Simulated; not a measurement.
Entries from a set of simulations; values are calculated unless marked as measured.

## CaTl (Pm-3m): from the cell to its phonons

It takes space group Pm-3m (No. 221, cubic). The conventional cell has a = 3.819 Å, b = 3.819 Å, c = 3.819 Å, α = 90.00°, β = 90.00°, γ = 90.00°. Nearest to Ca lie 8 Tl at 3.31 Å. Tl has 8 Ca at 3.31 Å nearest. Farther neighbours are not listed.

| Item | Value |
| --- | --- |
| method | DFT PBEsol, scalar-relativistic, plane waves, PAW; PAW set soft_1 |
| program | unnamed code |
| settings of one run | cutoff 420 eV, 12×12×12 k-mesh, 4×4×4 q-mesh, Methfessel-Paxton occupations, smearing width 0.2 eV, PAW set soft 1 |
| cost | 4 runs, 4.3 min in all on 4 threads of Intel Xeon Platinum 8488C (Sapphire Rapids), shared host (the runs of this entry) |
| notes | With no gap, or one that is small against the smearing, the frequencies hang on the k mesh and the smearing, most of all near Kohn anomalies. The phonon runs are without spin polarisation, although the cell has an odd electron count. Spin-orbit coupling is left out, which can matter for the heavy elements here. The PAW files were made for PBE and serve the other functionals too. These are harmonic frequencies at zero temperature: anharmonic shifts, linewidths and thermal expansion are left out. |
| space group after relaxation (within 0.01 Å) | Pm-3m |
| volume per atom | 27.8 Å³ |
| electronic character | no gap on this mesh |
| highest optical mode at the zone centre (no LO-TO term) | 135 cm⁻¹ |
| lowest optical zone-centre mode | 135 cm⁻¹ |
| lowest mode on the q mesh (acoustic modes at Γ apart) | 27.7 cm⁻¹ |
| highest frequency on the path or at a solved wavevector | 178 cm⁻¹ |
| zero-point energy per atom | 18.3 meV |
| heat capacity at 300 K | 24.4 J/(mol atoms K) |
| vibrational entropy at 300 K | 48.5 J/(mol atoms K) |
| Debye temperature (second moment) | 208 K |
| imaginary modes on the 4×4×4 q mesh | none |

The structure is a minimum as far as tested: no mode is imaginary at the 10 irreducible wavevectors of the 4×4×4 mesh, and the softest away from the acoustic zeros lies at 28 cm⁻¹. The optical modes at Γ form one degenerate level at 135 cm⁻¹.

[Hosts, paths, dates, database ids (printed as entryN), source tags and the programs' standing remarks are cut or masked in the printed files.]
